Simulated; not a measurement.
# Magnetic state of EuFe2P2 from several starts

Does EuFe2P2 prefer parallel or opposed moments?

Calculated with an electronic-structure code; PBEsol with U = 7.8 eV on Eu f; plane-wave spin-polarised DFT, collinear, default PAW files, self-consistent single point.

Report form: the programs' logs are mostly left out.

## (1) The structure

Symmetry: I4/mmm, No. 139, tetragonal system. The conventional cell has a = 3.776 Å, b = 3.776 Å, c = 10.802 Å, α = 90.00°, β = 90.00°, γ = 90.00°. Nearest to Eu lie 10 P at 3.13 to 3.77 Å and 8 Fe at 3.30 Å and 4 Eu at 3.78 Å. Fe has 4 P at 2.17 Å and 4 Fe at 2.67 Å and 4 Eu at 3.30 Å nearest. Nearest to P lie 4 Fe at 2.17 Å and 5 Eu at 3.13 to 3.77 Å and 9 P at 3.26 to 3.78 Å. Farther neighbours are not listed.

Coordinates:

```cif
data_structure
_symmetry_space_group_name_H-M 'I4/mmm'
_symmetry_Int_Tables_number 139
_cell_length_a 3.7760
_cell_length_b 3.7760
_cell_length_c 10.8023
_cell_angle_alpha 90.000
_cell_angle_beta 90.000
_cell_angle_gamma 90.000
_cell_volume 154.02
loop_
_atom_site_label
_atom_site_type_symbol
_atom_site_symmetry_multiplicity
_atom_site_Wyckoff_symbol
_atom_site_fract_x
_atom_site_fract_y
_atom_site_fract_z
_atom_site_occupancy
Eu1 Eu 2 a 0.00000 0.00000 0.00000 1
Fe1 Fe 4 d 0.00000 0.50000 0.25000 1
P1 P 4 e 0.50000 0.50000 0.15069 1
```

## (2) Start 1: ferro +++

The density is converged from the given moments; the state reached depends on that start.

All moments start parallel, the simplest order.

Contents of input.yaml:

```yaml
crystal:
  lattice:
    - [-1.8879861626, 1.8879861626, 5.4011464988]
    - [1.8879861626, -1.8879861626, 5.4011464988]
    - [1.8879861626, 1.8879861626, -5.4011464988]
  atoms:
    - { symbol: Eu, position: [0.0, 0.0, 0.0], spin: 7.0 }
    - { symbol: Fe, position: [0.75, 0.25, 0.5], spin: 2.8 }
    - { symbol: Fe, position: [0.25, 0.75, 0.5], spin: 2.8 }
    - { symbol: P, position: [0.65069117, 0.65069117, 0.0] }
    - { symbol: P, position: [0.34930883, 0.34930883, 0.0] }
magnetization:
  spin_polarized: true
kpoints:
  mp_grid: { grid: [14, 14, 14] }
hamiltonian:
  xc: pbesol
  hubbard:
    sites: [{ species: Eu, l: f, u_eff: 7.8 }]
    projectors: ortho-atomic
scf:
  occupations: { method: fermi_dirac, width: 0.1 }
  lower_state_search: "off"
checkpoint:
  write: ground.run
  compress: false
  write_wavefunctions: false
  write_every: 100000
```

Command:

```console
> dft run input.yaml --threads 4 --pin off --max-ram 8192MiB --backend cpu --events-out ev --progress --plain --runs-dir out
```

The job ended after 70 s (4 threads of Arm Neoverse V1, shared host; peak memory 1.4 GiB; 4.2 min of CPU time).

Site moment by atom:

```csv
atom,site moment (μB)
Eu1,6.90
Fe2,-0.04
Fe3,-0.04
P4,-0.02
P5,-0.02
```

The run ends ferromagnetic, with moments up to 6.90 μB; some typed moments fell under 0.15 μB.

## (3) Run 2 (ferri ++−)

Opposed moments come next; the k mesh has the same density, so that energies compare.

input.yaml, as its differences from that of step 2:

```diff
@@ -8,3 +8,3 @@
     - { symbol: Fe, position: [0.75, 0.25, 0.5], spin: 2.8 }
-    - { symbol: Fe, position: [0.25, 0.75, 0.5], spin: 2.8 }
+    - { symbol: Fe, position: [0.25, 0.75, 0.5], spin: -2.8 }
     - { symbol: P, position: [0.65069117, 0.65069117, 0.0] }
```

Elapsed: 2.4 min, on 4 threads; peak memory 1.5 GiB; 8.6 min of CPU time.

Site moment by atom:

```csv
atom,site moment (μB)
Eu1,6.90
Fe2,-0.04
Fe3,-0.04
P4,-0.02
P5,-0.02
```

The run ends ferromagnetic, with moments up to 6.90 μB; some typed moments fell under 0.15 μB.

## (4) Order 3, typed as antiferro q=(1/2,1/2,1/2) +−+−−+

Wavevectors q are in fractions of the reciprocal vectors of the first cell as typed.

This order needs a doubled cell of 10 atoms.

input.yaml, the sections that differ from step 3:

```yaml
crystal:
  lattice:
    - [-3.7759723252, 3.7759723252, 10.8022929976]
    - [0.0, 0.0, 10.8022929976]
    - [0.0, 3.7759723252, 0.0]
  atoms:
    - { symbol: Eu, position: [0.0, 0.0, 0.0], spin: 7.0 }
    - { symbol: Eu, position: [0.5, 0.0, 0.0], spin: -7.0 }
    - { symbol: Fe, position: [0.0, 0.25, 0.5], spin: 2.8 }
    - { symbol: Fe, position: [0.5, 0.25, 0.5], spin: -2.8 }
    - { symbol: Fe, position: [0.5, 0.75, 0.5], spin: -2.8 }
    - { symbol: Fe, position: [0.0, 0.75, 0.5], spin: 2.8 }
    - { symbol: P, position: [0.0, 0.65069117, 0.0] }
    - { symbol: P, position: [0.5, 0.65069117, 0.0] }
    - { symbol: P, position: [0.0, 0.34930883, 0.0] }
    - { symbol: P, position: [0.5, 0.34930883, 0.0] }
kpoints:
  mp_grid: { grid: [7, 14, 14] }
# magnetization, hamiltonian, scf, checkpoint: as in step 3
```

Run time: 6.5 min. Hardware: 4 threads; peak memory 5 GiB.

Residual by cycle:

cycle, log10 residual and a bar from the least value:
```
        1        1.1 ##############################
        3        0.5 ###########################
        5       -1.2 #####################
        7       -1.8 ##################
        9       -2.0 #################
       11       -2.7 ###############
       13        0.8 #############################
       15       -2.8 ##############
       17       -4.3 ########
       19       -5.3 ####
       21       -5.2 ####
       23       -6.3
```

The run was cut off at its time limit.

After 23 cycles the residual stands at 5.0e-7.

## (5) Order 4, typed as antiferro q=(0,1/2,0) +−−++−

A self-consistent run from these starting moments shows which magnetic state they lead to.

The cell is doubled to 10 atoms to hold this order.

input.yaml, the sections that differ from step 4:

```yaml
crystal:
  lattice:
    - [-1.8879861626, 1.8879861626, 5.4011464988]
    - [3.7759723252, -3.7759723252, 10.8022929976]
    - [1.8879861626, 1.8879861626, -5.4011464988]
  atoms:
    - { symbol: Eu, position: [0.0, 0.0, 0.0], spin: 7.0 }
    - { symbol: Eu, position: [0.0, 0.5, 0.0], spin: -7.0 }
    - { symbol: Fe, position: [0.75, 0.125, 0.5], spin: -2.8 }
    - { symbol: Fe, position: [0.75, 0.625, 0.5], spin: 2.8 }
    - { symbol: Fe, position: [0.25, 0.375, 0.5], spin: 2.8 }
    - { symbol: Fe, position: [0.25, 0.875, 0.5], spin: -2.8 }
    - { symbol: P, position: [0.65069117, 0.325345585, 0.0] }
    - { symbol: P, position: [0.65069117, 0.825345585, 0.0] }
    - { symbol: P, position: [0.34930883, 0.174654415, 0.0] }
    - { symbol: P, position: [0.34930883, 0.674654415, 0.0] }
kpoints:
  mp_grid: { grid: [14, 7, 14] }
# magnetization, hamiltonian, scf, checkpoint: as in step 4
```

Elapsed: 5.7 min, on 4 threads; peak memory 6.3 GiB; 21 min of CPU time.

The run ends antiferromagnetic, with moments up to 6.89 μB; some typed moments fell under 0.15 μB, 1.70 meV an atom above the first run in free energy.

## (6) Order 5, typed as antiferro q=(0,1/2,0) +−+−+−

The cell is doubled to 10 atoms to hold this order.

input.yaml, as its differences from that of step 5:

```diff
@@ -8,4 +8,4 @@
     - { symbol: Eu, position: [0.0, 0.5, 0.0], spin: -7.0 }
-    - { symbol: Fe, position: [0.75, 0.125, 0.5], spin: -2.8 }
-    - { symbol: Fe, position: [0.75, 0.625, 0.5], spin: 2.8 }
+    - { symbol: Fe, position: [0.75, 0.125, 0.5], spin: 2.8 }
+    - { symbol: Fe, position: [0.75, 0.625, 0.5], spin: -2.8 }
     - { symbol: Fe, position: [0.25, 0.375, 0.5], spin: 2.8 }
```

Elapsed: 6.5 min, on 4 threads; peak memory 6.2 GiB.

Residual by cycle:

cycle, log10 residual and a bar from the least value:
```
        1        1.1 ##############################
        3        0.5 ############################
        5        0.1 ##########################
        7       -1.3 #####################
        9       -2.5 ################
       11       -2.7 ################
       12       -1.9 ###################
       14       -0.8 #######################
       16       -3.3 #############
       18       -5.3 ######
       20       -6.0 ###
       22       -6.8
```

The run was cut off at its time limit.

After 22 cycles the residual stands at 1.6e-7.

## (7) Ranking

Lowest of the starts tried; no proof of the ground state; magnetic atoms are those with over 0.25 μB in the lowest state with moments; «order kept» is no where a typed moment turned over or fell under 0.15 μB. Ranking, by row:

```csv
typed order,final state,order kept,energy over the lowest (meV an atom),energy (meV a magnetic atom),largest moment (μB),net moment (μB a cell),atoms
ferri ++-,ferromagnetic,no,0,0,6.904,6.98,5
ferro +++,ferromagnetic,no,0,0,6.904,6.98,5
"antiferro q=(0,1/2,0) +--++-",antiferromagnetic,no,1.704,8.519,6.892,0,10
```

## (8) Results

```yaml
lowest_state_found: ferromagnetic (typed ferri ++−)
largest_site_moment_in_that_state: 6.90 μB
net_moment_a_cell_in_that_state: 6.98 μB
next_state: antiferromagnetic, 8.52 meV a magnetic atom higher
```

Of the runs that finished, the ferromagnetic state from the start «ferri ++−» lies lowest, with moments up to 6.90 μB, 8.5 meV a magnetic atom below the next, an antiferromagnetic state. Not in the ranking, since the run did not finish: «antiferro q=(1/2,1/2,1/2) +−+−−+» and «antiferro q=(0,1/2,0) +−+−+−».

**Limits.** Only free energies at a smearing of 0.1 eV are compared; with states at the Fermi level the differences shift at zero width. Only 2 distinct end states were reached, which is no proof of the ground state: further patterns and wavevectors are not in the ranking. The cell is a computed entry of a database, at its computed volume; whether it is the phase that this substance takes at low temperature was not checked, so the results belong to this structure alone. The program's own search for lower states was off in the run that this rests on. The 4f shell is half filled, so it carries no orbital moment to first order.

[Logs and program files are shortened in this print: banners, set-up blocks, solver, clock and traceback lines can be left out without a mark of their own.]

[Logs are printed without paths, hosts, clocks, repeated set-up lines and the standing remarks that a program may print on its own settings, such as how far it seeks lower states.]

[Hosts, paths, dates, database ids (printed as entryN), source tags and the programs' standing remarks are cut or masked in the printed files.]

[Where a cell is said to come from a database of computed structures, the database is the Materials Project.]
